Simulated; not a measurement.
# Optical spectrum of NiH2S2 (model structure), level by level, part 2 of 2

Settings are changed, step by step, from a base run on NiH2S2 (model structure). The structure is a model built here, which may or may not match a known phase.

DFT, PBE, plane-wave PAW, default files, scalar-relativistic, independent-particle optical response without local fields.

So far. Step 5 (Line width, 0.03 eV): The static polarisability hardly moves (3.096 to 3.093 Å), the least direct gap stays at 1.50 eV, the onset stays at 1.50 eV and the strongest peak goes from 6.97 to 6.89 eV, at about the same cost. Step 6 (Functional PBEsol): The static polarisability goes from 3.10 to 3.35 Å, the least direct gap goes from 1.50 to 1.34 eV, the onset goes from 1.50 to 1.34 eV and the strongest peak goes from 6.97 to 6.91 eV, at about the same cost.

## 7. Open boundary along the normal

Images of the sheet along the normal can still act on each other, so their distance or their coupling is changed.

This step: DFT, PBE, plane-wave PAW, default files, scalar-relativistic, independent-particle optical response without local fields.

The input, input.yaml:

```yaml
crystal:
  lattice:
    - [3.6851582816, 0.0117883687, 0.0]
    - [1.8307653693, 3.1982540063, 0.0]
    - [0.0, 0.0, 19.98]
  atoms:
    - { symbol: Ni, position: [0.331727042, 0.331727042, 0.5], spin: 1.0 }
    - { symbol: S, position: [0.6650673517, 0.6650673517, 0.4433641129] }
    - { symbol: S, position: [-0.0016132677, -0.0016132677, 0.5566358871] }
    - { symbol: H, position: [0.6648541562, 0.6648541562, 0.3753281653] }
    - { symbol: H, position: [0.9985999278, 0.9985999278, 0.6246718347] }
  periodic: [true, true, false]
magnetization:
  spin_polarized: true
kpoints:
  mp_grid: { grid: [8, 8, 1] }
scf:
  occupations: { method: gaussian, width: 0.02 }
hamiltonian:
  xc: pbe
  pseudopotentials: { kind: paw }
output:
  optics:
    e_range: [0, 12]
    de: 0.05
    sigma: 0.15
    nscf_kmesh: { grid: [12, 12, 1] }
    bands: { spectra_wanted_up_to: 12 }
```

Started as:

```
$ dft run input.yaml --threads 4 --pin off --max-ram 8192MiB --backend cpu --events-out ev --progress --plain --runs-dir out
```

Numbers of over 12 decimals in the logs are rounded to 6 here.

What it wrote:

```text
[...]
Crystal: 5 atoms, lattice volume = 397.214 Å³
Basis set: ecut = 420 eV, 7749 PW (Γ)
Bands: 22, of which v1, the nominal top of the filled ones, is band 16 counted from 1 (15 counted from 0)
[...]
k-points: 21 of 64
[...]
SCF 1 converged in 14 iterations: F = -7676.012661 eV  dr2 = 1.63e-12
[...]
SCF converged after 14 iterations
Magnetization: 2.0000 μB (17.0000 up, 15.0000 down)
[...]
Free energy (F): -7676.012661 eV
[...]
Fermi energy:    -3.308324 eV
[...]
(head of the table of spectra)
# eps_inf(xx yy zz) = 2.152463 2.152839 1.844065
# eps_inf_bands = all
# eps_inf_summed_bands(xx yy zz) = 2.137995 2.138370 1.830516
# eps_inf_completed(xx yy zz) = 2.152463 2.152839 1.844065
# k_sum = mesh_cells
# eps2_relative_error = 0.0007
# eps_inf_relative_error = 0.0042
# f_sum_n_eff(xx yy zz) = 15.182358 15.181926 15.655173 of n_electrons = 32.000000
# f_sum_n_eff_momentum_only(xx yy zz) = 16.709504 16.708866 17.526645
# n_bands = 73
# n_bands_set_by = photon_energy
# valid_up_to_ev = 16.823123
# evaluated_top_ev = 124.450000
# all_electron_strengths = true
# band_completion = completed
# lanczos_steps = 8
# wanted_up_to_ev = 12.000000
# change_inside_cells = 0.0003 (estimated)
```

Wall time 68 s (4 threads of Intel Xeon Platinum 8488C (Sapphire Rapids), shared host); peak memory 2.6 GiB; 4.4 min of CPU time.

Read-outs, printed or worked out from the files:

* magnetization: 2 μB
* absolute magnetization: 2.080 μB
* site moments: 1.325, 0.06073, 0.06073, 0.006052, 0.006052 μB
* static polarisability along x: 3.096 Å
* onset (0.5 % absorbance, or the direct gap if higher): 1.498 eV
* strongest absorbance peak: 6.978 eV
* peak absorbance: 15.01 %
* least direct gap on the mesh: 1.498 eV
* bands summed: 73
* spectra valid up to: 16.82 eV
* electrons in the f-sum: 15.18

The runs together. The absorbance of the free sheet by photon energy; read off at these points:

```
photon energy (eV)  base run (%)  open boundary along the normal (%)
              1.00             0                                   0
              1.50          1.10                                1.10
              2.00          2.16                                2.16
              2.25          3.69                                3.69
              2.50          2.34                                2.35
              3.00          4.61                                4.62
              3.20          9.30                                9.31
              3.50          7.00                                6.97
              4.00          5.19                                5.22
              4.50          4.21                                4.28
              5.00          1.89                                1.72
              5.50          2.86                                2.97
              6.00          5.36                                5.47
              6.50          11.1                                11.2
              7.00          15.0                                15.0
              7.50          12.1                                12.4
              8.00          12.0                                11.5
              8.50          8.83                                9.05
              9.00          7.91                                8.19
              9.50          11.4                                11.1
             10.00          9.96                                10.2
             10.50          11.1                                11.0
             10.65          12.0                                12.0
             11.00          10.0                                10.1
             11.50          8.33                                8.33
             12.00          6.91                                7.13
```

The static polarisability stays at 3.10 Å, the least direct gap stays at 1.50 eV, the onset stays at 1.50 eV and the strongest peak hardly moves (6.973 to 6.978 eV), at 1.9 times the base run's time.

## 8. Functional LDA

The geometry of step 3 again, with the functional changed.

This step: DFT, LDA, plane-wave PAW, default files, scalar-relativistic, independent-particle optical response without local fields.

input.yaml: that of step 7 with these lines changed.

```diff
@@ -11,3 +11,2 @@
     - { symbol: H, position: [0.9985999278, 0.9985999278, 0.6246718347] }
-  periodic: [true, true, false]
 magnetization:
@@ -19,3 +18,3 @@
 hamiltonian:
-  xc: pbe
+  xc: lda
   pseudopotentials: { kind: paw }
```

What it wrote:

```text
[...]
Crystal: 5 atoms, lattice volume = 235.055 Å³
Basis set: ecut = 420 eV, 4603 PW (Γ)
Bands: 22, of which v1, the nominal top of the filled ones, is band 16 counted from 1 (15 counted from 0)
[...]
k-points: 21 of 64
[...]
SCF 1 converged in 20 iterations: F = -7543.788664 eV  dr2 = 1.70e-12
[...]
SCF converged after 20 iterations
Magnetization: 1.2813 μB (16.6406 up, 15.3594 down)
[...]
Free energy (F): -7543.788664 eV
[...]
Fermi energy:    -0.768467 eV
[...]
(head of the table of spectra)
# intraband_term = drude
# n_periodic_directions = 2
# eps1_interband_at_0(xx yy zz xy xz yz) = 8.395006 8.396894 2.736608 -0.001662 0.000139 0.000081
# eps1_interband_at_0_completed(xx yy zz) = 8.420542 8.422433 2.760972
# k_sum = mesh_cells
# eps2_relative_error = 0.0002
# drude_weight_relative_error = 0.0069
# eps1_interband_at_0_relative_error = 0.0037
# f_sum_interband_n_eff(xx yy zz) = 14.483278 14.482446 15.491080
# f_sum_interband_n_eff_momentum_only(xx yy zz) = 16.144048 16.142232 17.477877
# fermi_ev = -0.731038
# fermi_mp_grid = 12 12 1
# fermi_mp_shift = 0 0 0
# occupation_method = gaussian
# smearing_width_ev = 2e-2
# drude_damping_ev = 0e0
# drude_plasma_energy_squared_ev2(xx yy zz xy xz yz) = 3.486226 3.487459 0.000000 -0.001085 0.000000 0.000000
# drude_plasma_energy_ev(xx yy zz) = 1.867144 1.867474 0.000000
# f_sum_intraband_n_eff(xx yy zz) = 0.594305 0.594515 0.000000
# f_sum_n_eff(xx yy zz) = 15.077584 15.076961 15.491080 of n_electrons = 32.000000
```

Wall time 49 s (4 threads); peak memory 2.2 GiB; 3.2 min of CPU time.

Read-outs, printed or worked out from the files:

- magnetization: 1.281 μB
- absolute magnetization: 1.313 μB
- site moments: 0.8729, 0.03546, 0.03546, 0.004128, 0.004128 μB
- strongest absorbance peak: 6.915 eV
- peak absorbance: 13.99 %
- bands summed: 56
- spectra valid up to: 16.17 eV
- program's estimate of the k-sum error in Im epsilon: 0.02 %
- electrons in the f-sum: 15.08

The runs together. Absorbance of the free sheet against photon energy; read off at these points:

```csv
photon energy (eV),base run (%),functional LDA (%)
0.00,0,-
0.50,0,1.81
1.00,0,0.321
1.50,1.10,2.82
2.00,2.16,2.95
2.25,3.69,1.37
2.50,2.34,1.70
3.00,4.61,5.82
3.20,9.30,5.97
3.50,7.00,3.43
4.00,5.19,4.68
4.50,4.21,3.29
5.00,1.89,2.85
5.50,2.86,4.98
6.00,5.36,4.82
6.50,11.1,8.90
6.90,14.9,14.0
7.00,15.0,13.7
7.50,12.1,11.0
8.00,12.0,11.2
8.50,8.83,7.91
9.00,7.91,8.24
9.50,11.4,10.6
10.00,9.96,10.8
10.25,10.7,11.6
10.50,11.1,11.3
10.65,12.0,11.0
11.00,10.0,9.74
11.50,8.33,8.94
12.00,6.91,6.11
```

The strongest peak goes from 6.97 to 6.91 eV, at 1.4 times the base run's time.

## 9. Cost and result

Times are for 4 threads of Intel Xeon Platinum 8488C (Sapphire Rapids), shared host. The series side by side:

| no. | run | strongest absorbance peak (eV) | time | memory (GiB) |
| --- | --- | --- | --- | --- |
| 1 | spectrum | 6.973 | 36 s | 1.7 |
| 2 | functional r2SCAN | 7.604 | 77 s | 2.2 |
| 3 | line width, 0.03 eV | 6.895 | 39 s | 1.7 |
| 4 | functional PBEsol | 6.911 | 34 s | 1.6 |
| 5 | open boundary along the normal | 6.978 | 68 s | 2.6 |
| 6 | functional LDA | 6.915 | 49 s | 2.2 |

## 10. Outcome

```yaml
static_polarisability_along_x: 3.10 Å
onset_0p5_absorbance_or_the_direct_gap_if_higher: 1.50 eV
strongest_absorbance_peak: 6.97 eV
peak_absorbance: 15.1 %
```

The static polarisability moves most in “functional r2SCAN” (-29 %) and “functional PBEsol” (+8 %). It changes by under 1 % in “line width, 0.03 eV” and “open boundary along the normal”. Lines 0.15 eV wide carry a tail of absorption under the direct gap, past the threshold already at 1.42 eV. Excitons and phonon-assisted transitions are missing, and so are local fields; PBE gaps are as a rule too small, which pulls the onset down and the polarisability up. In the base run ε includes the program's bounded estimate of what the bands above those summed add. The magnetic state comes from one start and need not be the lowest. In the base run the cell is 20.0 Å high, and the in-plane polarisability is (ε − 1) times that height over 4π; a run in another cell uses its own height.

[Logs are printed without paths, hosts, clocks, repeated set-up lines and the standing remarks that a program may print on its own settings, such as how far it seeks lower states.]

[Hosts, paths, dates, database ids (printed as entryN), source tags and the programs' standing remarks are cut or masked in the printed files.]
